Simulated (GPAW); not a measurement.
## CdS (Greenockite): second-harmonic generation and kin

How strongly does CdS (Greenockite) double the frequency of light? The cell comes from an older database entry, whose edges can differ from later determinations, mostly by under a per cent.

Calculated with GPAW 26.7.0; DFT, PBE, plane-wave PAW (GPAW data sets), scalar-relativistic, independent-particle second-harmonic generation.

The database entry behind the starting cell differs from later determinations by our own check (about 0.35 % long), so it need not match the best structure at ambient conditions.

### 1. The starting structure

Symmetry: P6_3mc, No. 186, hexagonal system. Conventional cell: a = 4.150 Å, b = 4.150 Å, c = 6.737 Å, α = 90.00°, β = 90.00°, γ = 120.00°. Nearest to Cd lie 4 S at 2.53 to 2.54 Å. Nearest to S lie 4 Cd at 2.53 to 2.54 Å. Farther neighbours and most contacts between anions are not listed.

### 2. Ground state

The self-consistent density comes first; it also tells whether there is a gap, which decides the occupations and the need for a Drude term.

This step: DFT, PBE, plane-wave PAW (GPAW data sets), scalar-relativistic, ground state (GPAW 26.7.0).

gs.py

```python
from ase import Atoms
from ase.dft.bandgap import bandgap
from gpaw import GPAW, PW, FermiDirac

atoms = Atoms(['Cd', 'Cd', 'S', 'S'],
              cell=[[4.149999999997, 0.000000000000, 0.000000000000],
                    [-2.074999999998, 3.594005425703, 0.000000000000],
                    [0.000000000000, 0.000000000000, 6.737000000000]],
              scaled_positions=[[0.666666666667, 0.333333333333, 0.500000000000],
                                [0.333333333333, 0.666666666667, 0.000000000000],
                                [0.666666666667, 0.333333333333, 0.875000000000],
                                [0.333333333333, 0.666666666667, 0.375000000000]],
              pbc=[True, True, True])
atoms.calc = GPAW(mode=PW(500), xc='PBE', kpts={'size': (6, 6, 4), 'gamma': True},
                  occupations=FermiDirac(0.05), maxiter=150, txt='gs.txt')
print('energy (eV)', atoms.get_potential_energy())
print('Fermi level (eV)', atoms.calc.get_fermi_level())
print('valence electrons', atoms.calc.get_number_of_electrons())
print('gap (eV)', bandgap(atoms.calc, output=None)[0])
print('direct gap (eV)', bandgap(atoms.calc, direct=True, output=None)[0])
atoms.calc.write('gs.gpw')
```

Command:

```
$ OMP_NUM_THREADS=1 python gs.py
```

Numbers of over 12 decimals in the logs are rounded to 6 here.

The program printed:

```text
__  _  _
 | _ |_)|_||  |
 |__||  | ||/\| - 26.7.0

Versions:
  Python: 3.12.14
  ASE:    3.29.0
  Numpy:  2.5.5
  Scipy:  1.18.1
  Libxc:  7.0.0

Input parameters:
  mode=PW(ecut=500.0),
  kpts=MonkhorstPack(size=(6, 6, 4), gamma=True),
  maxiter=150,
  occupations=Occupations(name='fermi-dirac', width=0.05, fixmagmom=False),
  xc=XC(name='PBE')

Diagonalizing LCAO Hamiltonian
Converting LCAO to pw mode

            S

[...]
|         10 |        -3.654 |     2.000 |
|         11 |        -3.319 |     2.000 |
[...]
|         24 |        10.994 |     0.000 |
|         25 |        11.130 |     0.000 |

Gap: 1.178 eV
Transition (v -> c):
  (s=0, k=0, n=17, [0.00, 0.00, 0.00]) -> (s=0, k=0, n=18, [0.00, 0.00, 0.00])
No difference between direct/indirect transitions

--- standard output ---
energy (eV) -12.654909
Fermi level (eV) 4.080543
valence electrons 36.0
gap (eV) 1.178088
direct gap (eV) 1.178088
[key lines of the parts left out:]
Converged in 9 steps
Free energy:     -12.654909
dipole moment: (-0.000014, -0.000014, -18.973195)  # |e|*Ang
```

Run time: 30 s. Hardware: 1 thread of Arm Neoverse V1, shared host; peak memory 0.19 GiB.

This step gave:

| Property | Result |
| --- | --- |
| energy | -12.65 eV |
| Fermi energy | 4.081 eV |
| gap on the k-mesh | 1.178 eV |
| direct gap on the mesh | 1.178 eV |
| electrons | 36 |

There is a gap, 1.18 eV on this mesh (points off the mesh can give less).

### 3. Momentum matrix elements

First the matrix elements, on the mesh without point-group folding.

This step: DFT, PBE, plane-wave PAW (GPAW data sets), scalar-relativistic, bands at fixed density, momentum matrix elements (GPAW 26.7.0).

nlo.py

```python
from ase.dft.bandgap import bandgap
from gpaw import GPAW, FermiDirac
from gpaw.nlopt.matrixel import make_nlodata

calc = GPAW('gs.gpw').fixed_density(kpts={'size': (8, 8, 4), 'gamma': False}, nbands=44, convergence={'bands': 38},
                                    occupations=FermiDirac(0.001), symmetry={'point_group': False, 'time_reversal': True}, txt='nlo.txt')
print('gap (eV)', bandgap(calc, output=None)[0])
print('direct gap (eV)', bandgap(calc, direct=True, output=None)[0])
print('top band over the Fermi level (eV)', min(calc.get_eigenvalues(kpt=k)[37] for k in range(len(calc.get_ibz_k_points()))) - calc.get_fermi_level())
calc.write('nlo.gpw', mode='all')
make_nlodata('nlo.gpw', ni=6, nf=38).write('mml.npz')
```

Command:

```
$ OMP_NUM_THREADS=1 python nlo.py
```

The program printed:

```text
Diagonalizing LCAO Hamiltonian
Converting LCAO to pw mode
convergence criteria:
- Maximum integral of absolute [eigenst]ate change: 4e-08 eV^2 / valence electron
maximum number of iterations: 150

SCF iterations
|iter     |      energy | eigst |  dens |
|iter:   1||             | +2.94 |       |
|iter:   2||             | +1.57 |       |
|iter:   3||             | +0.80 |       |
[...]
|iter:  12||             | -6.47 |       |
|iter:  13||             | -7.15 |       |
|iter:  14||             | -7.63c|       |
SCF steps: 14
  __  _  _
 | _ |_)|_||  |
[...]
Versions:
  Python: 3.12.14
  ASE:    3.29.0
  Numpy:  2.5.5
  Scipy:  1.18.1
  Libxc:  7.0.0

Input parameters:
  mode=PW(ecut=500.0),
  convergence={'bands': 38},
  gpts=array([24, 24, 35]),
  kpts=MonkhorstPack(size=(8, 8, 4), gamma=False),
  maxiter=150,
  nbands=44,
  occupations=Occupations(name='fermi-dirac', width=0.001, fixmagmom=False),
  parallel={},
  symmetry=Symmetry(point_group=False),
  xc=XC(name='PBE')

--- standard output ---
gap (eV) 1.767833
direct gap (eV) 1.767833
top band over the Fermi level (eV) 14.813980
At least 0.01 GB of memory is required on master.
Calculating momentum matrix elements for spin channel 0.
15.469391s |----------------------------------------| Time: 7.648s
```

Wall time 6.3 min (1 thread); peak memory 0.5 GiB.

This step gave:

* direct gap on the mesh: 1.768 eV

### 4. Second-harmonic generation

χ(2) couples two photons to one and vanishes in a crystal with a centre of inversion.

This step: DFT, PBE, plane-wave PAW (GPAW data sets), scalar-relativistic, independent-particle second-harmonic generation (GPAW 26.7.0).

shg.py

```python
import numpy as np
from gpaw.mpi import world
from gpaw.nlopt.basic import NLOData
from gpaw.nlopt.shg import get_shg

nlodata = NLOData.load('mml.npz', comm=world)
w = np.linspace(0.05, 6, 121)
for pol in ['xxz', 'zxx', 'zzz']:
    x = get_shg(nlodata, freqs=w, eta=0.05, pol=pol, eshift=0, gauge='lg', out_name=f'shg_{pol}.npy')
    np.savetxt(f'shg_{pol}.txt', np.c_[w, x[1].real * 1e12, x[1].imag * 1e12], fmt='%.5g', header='eV, Re and Im chi(2) in pm/V')
```

Command:

```
$ OMP_NUM_THREADS=1 python shg.py
```

The program printed:

```text

--- standard output ---
Calculating SHG spectrum (in 1 cores).
Calculation in the lg gauge for element xxz.
At least 36.00 MB of memory is required.
48.063690s |----------------------------------------| Time: 23.985s

Calculating SHG spectrum (in 1 cores).
Calculation in the lg gauge for element zxx.
At least 36.00 MB of memory is required.
48.117126s |----------------------------------------| Time: 24.239s

Calculating SHG spectrum (in 1 cores).
Calculation in the lg gauge for element zzz.
At least 36.00 MB of memory is required.
48.018951s |----------------------------------------| Time: 24.025s
```

Wall time 73 s (1 thread); peak memory 0.1 GiB.

This step gave:

| Property | Result |
| --- | --- |
| largest chi(2) component at low energy | 78.27 pm/V |
| largest chi(2) at a resonance | 817.0 pm/V |

Sum at mesh points, not converged in k. Table of |χ(2)(−2ω;ω,ω)| by pump photon energy:

| pump photon energy (eV) | xxz (pm/V) | zxx (pm/V) | zzz (pm/V) |
| --- | --- | --- | --- |
| 0.25 | 44.2 | 39.7 | 81.3 |
| 0.50 | 51.7 | 44.8 | 93.1 |
| 0.75 | 79.4 | 58.8 | 133 |
| 1.00 | 57.4 | 98.5 | 105 |
| 1.25 | 43.8 | 45.1 | 76.5 |
| 1.50 | 59.6 | 72.7 | 62.5 |
| 1.75 | 22.5 | 31.1 | 45.1 |
| 2.00 | 76.6 | 69.1 | 180 |
| 2.25 | 56.4 | 103 | 343 |
| 2.50 | 82.5 | 116 | 335 |
| 2.75 | 76.4 | 53.1 | 196 |
| 3.00 | 71.7 | 104 | 457 |
| 3.25 | 228 | 180 | 402 |
| 3.50 | 105 | 131 | 330 |
| 3.75 | 274 | 190 | 484 |
| 4.00 | 98.6 | 166 | 259 |
| 4.25 | 224 | 73.0 | 327 |
| 4.50 | 354 | 148 | 89.8 |
| 4.75 | 27.4 | 61.3 | 72.8 |
| 5.00 | 69.8 | 17.4 | 406 |
| 5.25 | 81.2 | 122 | 103 |
| 5.50 | 36.8 | 28.5 | 110 |
| 5.75 | 10.8 | 12.7 | 45.4 |
| 6.00 | 26.8 | 103 | 75.0 |

### 5. Shift current

The shift current is the intrinsic part of the bulk photovoltaic effect.

This step: DFT, PBE, plane-wave PAW (GPAW data sets), scalar-relativistic, independent-particle shift current (GPAW 26.7.0).

shift.py

```python
import numpy as np
from gpaw.mpi import world
from gpaw.nlopt.basic import NLOData
from gpaw.nlopt.shift import get_shift

nlodata = NLOData.load('mml.npz', comm=world)
w = np.linspace(0.0, 8, 121)
for pol in ['xxz', 'zxx', 'zzz']:
    x = get_shift(nlodata, freqs=w, eta=0.2, pol=pol, eshift=0, Etol=0.01, out_name=f'shift_{pol}.npy')
    np.savetxt(f'shift_{pol}.txt', np.c_[w, x[1].real * 1e6], fmt='%.5g', header='eV, sigma in uA/V^2')
```

Command:

```
$ OMP_NUM_THREADS=1 python shift.py
```

The program printed:

```text

--- standard output ---
Calculating shift current (in 1 cores).
Calculation for element xxz.
At least 36.00 MB of memory is required.
1.036865234375s |----------------------------------------| Time: 0.483s

Calculating shift current (in 1 cores).
Calculation for element zxx.
At least 36.00 MB of memory is required.
0.975037s |----------------------------------------| Time: 0.488s

Calculating shift current (in 1 cores).
Calculation for element zzz.
At least 36.00 MB of memory is required.
0.914948s |----------------------------------------| Time: 0.452s
```

The job ended after 2.1 s (1 thread; peak memory 0.1 GiB).

Read-outs, printed or worked out from the files:

```
largest shift conductivity in size : 41.53 uA/V²
```

Sum at mesh points, not converged in k. The shift-current conductivity by photon energy; values in uA/V²:

| photon energy (eV) | xxz | zxx | zzz |
| --- | --- | --- | --- |
| 0.0 | 0 | 0 | 0 |
| 0.5 | 0.0275 | 0.0773 | -0.158 |
| 1.0 | 0.0765 | 0.206 | -0.395 |
| 1.5 | 0.288 | 0.734 | -1.18 |
| 2.0 | 0.658 | 1.88 | -3.18 |
| 2.5 | 1.04 | 1.67 | -3.18 |
| 3.0 | 2.12 | 2.74 | -4.05 |
| 3.5 | 1.74 | 2.99 | -3.92 |
| 4.0 | 1.10 | 4.64 | -9.32 |
| 4.5 | -1.53 | 5.26 | -27.6 |
| 5.0 | -1.29 | 5.74 | -25.9 |
| 5.5 | -0.0746 | 11.0 | -32.8 |
| 6.0 | 3.13 | 3.86 | -39.9 |
| 6.5 | -10.8 | 14.0 | -20.6 |
| 7.0 | 1.38 | 10.6 | -24.7 |
| 7.5 | 4.27 | 11.7 | -16.9 |
| 8.0 | 3.16 | 11.3 | -6.58 |

### 6. What came out

| Quantity | Value |
| --- | --- |
| largest chi(2) component at low energy (second-harmonic generation, zzz) | 78.3 pm/V |
| largest shift conductivity in size (shift current) | 41.5 uA/V² |

What this shows: The largest component at low energy is 78.3 pm/V; the highest resonance of the components run reaches 817 pm/V on the program's fine grid, a height that hangs on mesh and broadening. Heights and fine structure depend on the k-mesh and the broadening typed. These are independent-particle sums without local fields or excitons, and a gap that is too small makes χ(2) too large. Second-order sums converge slowly in k, and this mesh is coarse, so single components can be off by a large factor.

[Machine, clock and banner lines and Python warnings are left out of the logs.]

[Logs are printed without paths, hosts, clocks, repeated set-up lines and the standing remarks that a program may print on its own settings, such as how far it seeks lower states.]

[Hosts, paths, dates, database ids (printed as entryN), source tags and the programs' standing remarks are cut or masked in the printed files.]
